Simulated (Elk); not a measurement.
## EuGe3Rh: moments or none

Wanted: the moments of EuGe3Rh and the energy gained by spin polarisation.

Main program and level: Elk 11.2.3 (patched build); PBE; all-electron APW+lo, Dirac cores, scalar-relativistic bands.

**1. The structure**

It takes space group I4mm (No. 107, tetragonal). Conventional cell: a = 4.410 Å, b = 4.410 Å, c = 10.070 Å, α = 90.00°, β = 90.00°, γ = 90.00°. Nearest to Eu lie 12 Ge at 3.23 to 3.41 Å and 5 Rh at 3.48 to 3.49 Å. Nearest to Ge lie 2 Rh at 2.44 Å and 6 Ge at 2.72 to 3.12 Å and 4 Eu at 3.29 to 3.41 Å. Nearest to Ge lie 1 Rh at 2.39 Å and 4 Ge at 2.72 Å and 4 Eu at 3.23 Å. Nearest to Rh lie 5 Ge at 2.39 to 2.44 Å and 5 Eu at 3.48 to 3.49 Å. Farther neighbours are not listed.

Coordinates:

```cif
data_structure
_symmetry_space_group_name_H-M 'P 1'
_symmetry_Int_Tables_number 1
_cell_length_a 5.9224
_cell_length_b 5.9224
_cell_length_c 5.9224
_cell_angle_alpha 136.285
_cell_angle_beta 136.285
_cell_angle_gamma 63.541
_cell_volume 97.91
loop_
_atom_site_label
_atom_site_type_symbol
_atom_site_fract_x
_atom_site_fract_y
_atom_site_fract_z
_atom_site_occupancy
Eu1 Eu 0.00196 0.00196 0.00000 1
Ge2 Ge 0.24427 0.74427 0.50000 1
Ge3 Ge 0.74427 0.24427 0.50000 1
Ge4 Ge 0.58654 0.58654 0.00000 1
Rh5 Rh 0.34877 0.34877 0.00000 1
```

The cell comes from a database of computed structures and need not be the stable phase.

**2. Run 1 (ferro +)**

Parallel moments need no larger cell; this start tests for a ferromagnetic state only.

The last three numbers of an atom's line are a seed field in its sphere. It points against the wanted moment and shrinks by the factor reducebf each loop.

elk.in

```
tasks
  0
  33
  73

xctype
  20

reducebf
  0.6

epsengy
  1e-05

maxscl
  100

rgkmax
  7.0

nempty
  8

swidth
  0.003

lmaxi
  3

spinpol
  .true.

sppath
  './'

avec
  -4.16668920084 4.16668920084 9.51477464687
  4.16668920084 -4.16668920084 9.51477464687
  4.16668920084 4.16668920084 -9.51477464687

atoms
  3
  'Eu.in'
  1
  0.0019568300 0.0019568300 0.0000000000   0.000000 0.000000 -0.375000
  'Ge.in'
  3
  0.2442686700 0.7442686700 0.5000000000   0.000000 0.000000 0.000000
  0.7442686700 0.2442686700 0.5000000000   0.000000 0.000000 0.000000
  0.5865391400 0.5865391400 0.0000000000   0.000000 0.000000 0.000000
  'Rh.in'
  1
  0.3487667000 0.3487667000 0.0000000000   0.000000 0.000000 0.000000

ngridk
  8 8 8

plot3d
  0 0 0
  1 0 0
  0 1 0
  0 0 1
  30 30 30
```

The run is started by

```console
> OMP_NUM_THREADS=4 elk
```

Numbers of over 12 decimals in the logs are rounded to 6 here.

The log of the run:

```text
Warning(init1): few empty states an atom for a second variation :    8.000000000
 they are its basis, with spin, DFT+U, afieldc (12 by default), in Hartree-Fock and RDMFT; 30 and more for pressures
Warning(gndstate): core states of species 2 leak from the muffin-tin :   0.1390623556E-02

--- INFO.OUT ---
┌─────────────────────────┐
│ Elk code version 11.2.3 │
└─────────────────────────┘

All units are atomic (Hartree, Bohr, etc.)

┌─────────────────────────────────────────────────┐
│ Ground-state run starting from atomic densities │
└─────────────────────────────────────────────────┘

Lattice vectors :
  -4.166689201       4.166689201       9.514774647
   4.166689201      -4.166689201       9.514774647
   4.166689201       4.166689201      -9.514774647

Reciprocal lattice vectors :
  0.3109837073E-16  0.7539781592      0.3301804583
  0.7539781592      0.3109837073E-16  0.3301804583
  0.7539781592      0.7539781592     -0.1035651995E-16

Unit cell volume      :    660.7553863
Brillouin zone volume :   0.3754039976

Muffin-tin inner radius fraction :   0.1000000000E-01

Nuclei treated as point charges

Species : 1 (Eu)
 parameters loaded from : Eu.in
 name : europium
 nuclear charge    :   -63.00000000
 electronic charge :    63.00000000
 atomic mass :    277013.4259
 muffin-tin radius :    2.800000000
 number of radial points in muffin-tin :   1393
 inner part over the whole radius :   0.9899008687E-02
 number on inner part of muffin-tin    :    997
 approximate nuclear radius :   0.9548609764E-04
 number of mesh points to nuclear radius :    510
 atomic positions (lattice), magnetic fields (Cartesian) :
  1 :   0.00000000  0.00000000  0.00000000    0.00000000  0.00000000 -0.37500000

Species : 2 (Ge)
 parameters loaded from : Ge.in
 name : germanium
 nuclear charge    :   -32.00000000
 electronic charge :    32.00000000
 atomic mass :    132414.6196
 muffin-tin radius :    2.147857136
 number of radial points in muffin-tin :    993
 inner part over the whole radius :   0.9917237696E-02
 number on inner part of muffin-tin    :    700
 approximate nuclear radius :   0.7637961215E-04
 number of mesh points to nuclear radius :    342
 atomic positions (lattice), magnetic fields (Cartesian) :
  1 :   0.24231184  0.74231184  0.50000000    0.00000000  0.00000000  0.00000000
  2 :   0.74231184  0.24231184  0.50000000    0.00000000  0.00000000  0.00000000
  3 :   0.58458231  0.58458231  0.00000000    0.00000000  0.00000000  0.00000000

Species : 3 (Rh)
 parameters loaded from : Rh.in
 name : rhodium
 nuclear charge    :   -45.00000000
 electronic charge :    45.00000000
 atomic mass :    187585.2511
 muffin-tin radius :    2.326845231
 number of radial points in muffin-tin :   1193
 inner part over the whole radius :   0.9985500747E-02
 number on inner part of muffin-tin    :    847
 approximate nuclear radius :   0.8524867730E-04
 number of mesh points to nuclear radius :    426
 atomic positions (lattice), magnetic fields (Cartesian) :
  1 :   0.34680987  0.34680987  0.00000000    0.00000000  0.00000000  0.00000000

Total number of atoms per unit cell :    5
Total muffin-tin volume :    269.2390608
 ratio of muffin-tin to unit cell volume :   0.4074716096

Spin treatment :
 spin-polarised
 global magnetic field (Cartesian) :    0.000000000       0.000000000       0.000000000
 collinear magnetisation in z-direction

Number of Bravais lattice symmetries :   16
Number of crystal symmetries         :    8
Crystal has no inversion symmetry
Complex Hermitian eigensolver will be used

k-point grid :      8     8     8
k-point offset :    0.000000000       0.000000000       0.000000000
k-point set is reduced with full crystal symmetry group
Total number of k-points :      100

Muffin-tin radius times maximum |G+k| :    7.000000000
 using average radius
Maximum |G+k| for APW functions       :    3.024955893
Maximum (1/2)|G+k|²                   :    4.575179077
Maximum |G| for potential and density :    12.00000000
Constant for pseudocharge density :    8
 order of it for each species :   15  15  15
 order of it for pair densities of each species (exact exchange by exxq0 0: 15) :   14   8  10
Radial integration step length :    1

G-vector grid sizes :     45    45    45
Number of G-vectors :    19253

Maximum angular momentum used for
 APW functions            :    8
 outer part of muffin-tin :    6
 inner part of muffin-tin :    3

Total nuclear charge    :   -204.0000000
Total core charge       :    128.0000000
Total valence charge    :    76.00000000
Total excess charge     :    0.000000000
Total electronic charge :    204.0000000

Effective Wigner radius, rₛ :   0.9178547895

Number of empty states         :     40
Total number of valence states :    158
Total number of core states    :    128

Third-order local-orbitals added for an l without core states : T
Total number of local-orbitals :    112

Exchange-correlation functional :     20     0     0
 Perdew-Burke-Ernzerhof, Phys. Rev. Lett. 77, 3865 (1996)
 gradient requirement :    1
 generalised gradient approximation (GGA)

Smearing type :    3
 Fermi-Dirac
Smearing width :   0.3000000000E-02
Effective electronic temperature (K) :    947.3250744

Mixing type :    3
 Broyden mixing, J. Phys. A: Math. Gen. 17, L317 (1984)

Kohn-Sham potential initialised from atomic data

┌──────────────────────────────┐
│ Self-consistent loop started │
└──────────────────────────────┘

┌─────────────────┐
│ Loop number : 1 │
└─────────────────┘

Energies :
 Fermi                       :     0.263620
 sum of occupied eigenvalues :     -13164.050513892
 electron kinetic            :      23166.036972919
 core electron kinetic       :      22412.727366489
 Coulomb                     :     -44480.966841881
 Coulomb potential           :     -35640.396461068
 nuclear-nuclear             :     -2438.1401689873
 electron-nuclear            :     -48499.435101589
 Hartree                     :      6456.6084286956
 Madelung                    :     -26660.768611347
 xc potential                :     -689.40449189039
 xc effective B-field        :    -0.194381
 external B-field            :      0.000000
 exchange                    :     -607.35195553367
 correlation                 :     -10.683775428029
 electron entropic           :    -0.12685784881690E-01
 total energy                :     -21932.978285709
 (external B-field energy excluded from total)

Density of states at Fermi energy :    473.6267603
 (states/Hartree/unit cell)

Estimated indirect band gap :   0.8179547721E-04
 from k-point 67 to k-point 23
Estimated direct band gap   :   0.3734759590E-03
 at k-point 19

Charges :
 core                        :    128.0000000
[...]
atom 3                    :   0.2126642139E-02
  species : 3 (Rh)
   atom 1                    :   0.2873097557E-01
 total in muffin-tins        :    3.907013060
 total moment                :    4.140059537

┌─────────────────┐
│ Loop number : 2 │
└─────────────────┘

Energies :
 Fermi                       :     0.247543
 sum of occupied eigenvalues :     -13165.073249474
 electron kinetic            :      23176.903124577
 core electron kinetic       :      22410.592294688
 Coulomb                     :     -44494.931470034
 Coulomb potential           :     -35620.122592956
 nuclear-nuclear             :     -2438.1401689873
 electron-nuclear            :     -48547.691081377
 Hartree                     :      6490.8997803306
 Madelung                    :     -26684.870173556
 xc potential                :     -721.50216049845
 xc effective B-field        :    -0.282658
 external B-field            :      0.000000
 exchange                    :     -608.32557403162
 correlation                 :     -10.688726566797
 electron entropic           :    -0.11316350940400E-01
 total energy                :     -21937.053962406
 (external B-field energy excluded from total)

Density of states at Fermi energy :    415.5089615
 (states/Hartree/unit cell)

Estimated indirect band gap :   0.1548029853E-03
 from k-point 83 to k-point 84
Estimated direct band gap   :   0.1004614380E-02
 at k-point 47

Charges :
 core                        :    128.0000000
 valence                     :    76.00000000
 interstitial                :    11.00788592
 muffin-tins (core leakage)
  species : 1 (Eu)
   atom 1                    :    59.11932292     (  0.1893101827E-04)
  species : 2 (Ge)
   atom 1                    :    30.07055106     (  0.1432129512E-02)
   atom 2                    :    30.07055106     (  0.1432129512E-02)
   atom 3                    :    30.12423317     (  0.1430342640E-02)
  species : 3 (Rh)
   atom 1                    :    43.60745586     ( -0.1684177668E-06)
 total in muffin-tins        :    192.9921141
 total calculated charge     :    203.9954111
 total charge                :    204.0000000
 error                       :   0.4588872965E-02

Moments :
 interstitial                :   0.1705077423
 muffin-tins
  species : 1 (Eu)
   atom 1                    :    4.668164890
  species : 2 (Ge)
   atom 1                    :  -0.7258272263E-02
   atom 2                    :  -0.7258272263E-02
   atom 3                    :  -0.4814057037E-02
  species : 3 (Rh)
   atom 1                    :  -0.1179575824E-01
 total in muffin-tins        :    4.637038530
 total moment                :    4.807546272

RMS change in Kohn-Sham potential (target) :    2.464836992     (  0.1000000000E-05)
Absolute change in total energy (target)   :    4.075676697     (  0.1000000000E-04)

[... loops 3 to 23 left out ...]

┌──────────────────┐
│ Loop number : 24 │
└──────────────────┘

Energies :
 Fermi                       :     0.300142
 sum of occupied eigenvalues :     -13149.910212847
 electron kinetic            :      23218.816080397
 core electron kinetic       :      22412.125607301
 Coulomb                     :     -44531.927643608
 Coulomb potential           :     -35557.638373494
 nuclear-nuclear             :     -2438.1401689873
 electron-nuclear            :     -48684.404721614
 Hartree                     :      6590.6172469935
 Madelung                    :     -26753.108456861
 xc potential                :     -810.50745270387
 xc effective B-field        :    -0.580467
 external B-field            :      0.000000
 exchange                    :     -611.29559148487
 correlation                 :     -10.701299559678
 electron entropic           :    -0.25709436857844E-02
 total energy                :     -21935.111025199
 (external B-field energy excluded from total)

Density of states at Fermi energy :    74.54362524
 (states/Hartree/unit cell)

Estimated indirect band gap :   0.6599025096E-03
 from k-point 4 to k-point 73
Estimated direct band gap   :   0.3700952429E-02
 at k-point 16

Charges :
 core                        :    128.0000000
 valence                     :    76.00000000
 interstitial                :    9.761402774
 muffin-tins (core leakage)
  species : 1 (Eu)
   atom 1                    :    61.09191716     (  0.1760208656E-04)
  species : 2 (Ge)
   atom 1                    :    29.90733932     (  0.1388723962E-02)
   atom 2                    :    29.90733932     (  0.1388723962E-02)
   atom 3                    :    29.92198082     (  0.1390623552E-02)
  species : 3 (Rh)
   atom 1                    :    43.41002061     ( -0.1748383127E-06)
 total in muffin-tins        :    194.2385972
 total calculated charge     :    203.9955417
 total charge                :    204.0000000
 error                       :   0.4458330054E-02

Moments :
 interstitial                :   0.1325624443
 muffin-tins
  species : 1 (Eu)
   atom 1                    :    6.724784959
  species : 2 (Ge)
   atom 1                    :  -0.1455145282E-01
   atom 2                    :  -0.1455145282E-01
   atom 3                    :  -0.1371857262E-01
  species : 3 (Rh)
   atom 1                    :  -0.3621114782E-01
 total in muffin-tins        :    6.645752333
 total moment                :    6.778314777

RMS change in Kohn-Sham potential (target) :   0.1706801127E-06 (  0.1000000000E-05)
Absolute change in total energy (target)   :   0.4000976332E-06 (  0.1000000000E-04)

Convergence targets achieved

┌──────────────────┐
│ Loop number : 25 │
└──────────────────┘

Energies :
 Fermi                       :     0.300142
 sum of occupied eigenvalues :     -13149.910221432
 electron kinetic            :      23218.816077219
 core electron kinetic       :      22412.125599381
 Coulomb                     :     -44531.927650219
 Coulomb potential           :     -35557.638367114
 nuclear-nuclear             :     -2438.1401689873
 electron-nuclear            :     -48684.404741818
 Hartree                     :      6590.6172605868
 Madelung                    :     -26753.108466662
 xc potential                :     -810.50746460976
 xc effective B-field        :    -0.580467
 external B-field            :      0.000000
 exchange                    :     -611.29559195757
 correlation                 :     -10.701299569735
 electron entropic           :    -0.25709467662120E-02
 total energy                :     -21935.111035474
 (external B-field energy excluded from total)

Density of states at Fermi energy :    74.54369548
 (states/Hartree/unit cell)

Estimated indirect band gap :   0.6599127305E-03
 from k-point 4 to k-point 73
Estimated direct band gap   :   0.3701037775E-02
 at k-point 34

Charges :
 core                        :    128.0000000
 valence                     :    76.00000000
 interstitial                :    9.761402456
 muffin-tins (core leakage)
  species : 1 (Eu)
   atom 1                    :    61.09191693     (  0.1760208758E-04)
  species : 2 (Ge)
   atom 1                    :    29.90733923     (  0.1388723969E-02)
   atom 2                    :    29.90733923     (  0.1388723969E-02)
   atom 3                    :    29.92198072     (  0.1390623556E-02)
  species : 3 (Rh)
   atom 1                    :    43.41002144     ( -0.1748387284E-06)
 total in muffin-tins        :    194.2385975
 total calculated charge     :    203.9955417
 total charge                :    204.0000000
 error                       :   0.4458330132E-02

Moments :
 interstitial                :   0.1325628805
 muffin-tins
  species : 1 (Eu)
   atom 1                    :    6.724784309
  species : 2 (Ge)
   atom 1                    :  -0.1455126936E-01
   atom 2                    :  -0.1455126936E-01
   atom 3                    :  -0.1371826708E-01
  species : 3 (Rh)
   atom 1                    :  -0.3621362200E-01
 total in muffin-tins        :    6.645749881
 total moment                :    6.778312762

┌──────────────────────────────┐
│ Self-consistent loop stopped │
└──────────────────────────────┘

Warning : core states of species 2 leak from the muffin-tin :   0.1390623556E-02

Wrote STATE.OUT
```

Elapsed: 27 min, on 4 threads of Arm Neoverse N1, shared host; peak memory 0.7 GiB.

Spin moment in the muffin-tin sphere by atom:

```csv
atom,spin moment in the muffin-tin sphere (μB)
Eu1,6.72
Ge2,-0.01
Ge3,-0.01
Ge4,-0.01
Rh5,-0.04
```

Read from the output:

```
density of states at the Fermi level : 2.739 states/eV/cell
moment between the spheres           : 0.1326 μB
magnetization                        : 6.778 μB
final state                          : ferromagnetic
```

After 25 cycles the largest moment stands at 6.72 μB.

(Continued in part 2 of 2.)

[Logs and program files are shortened in this print: banners, set-up blocks, solver, clock and traceback lines can be left out without a mark of their own.]

[Logs are printed without paths, hosts, clocks, repeated set-up lines and the standing remarks that a program may print on its own settings, such as how far it seeks lower states.]

[Hosts, paths, dates, database ids (printed as entryN), source tags and the programs' standing remarks are cut or masked in the printed files.]

[Where a cell is said to come from a database of computed structures, the database is the Materials Project.]
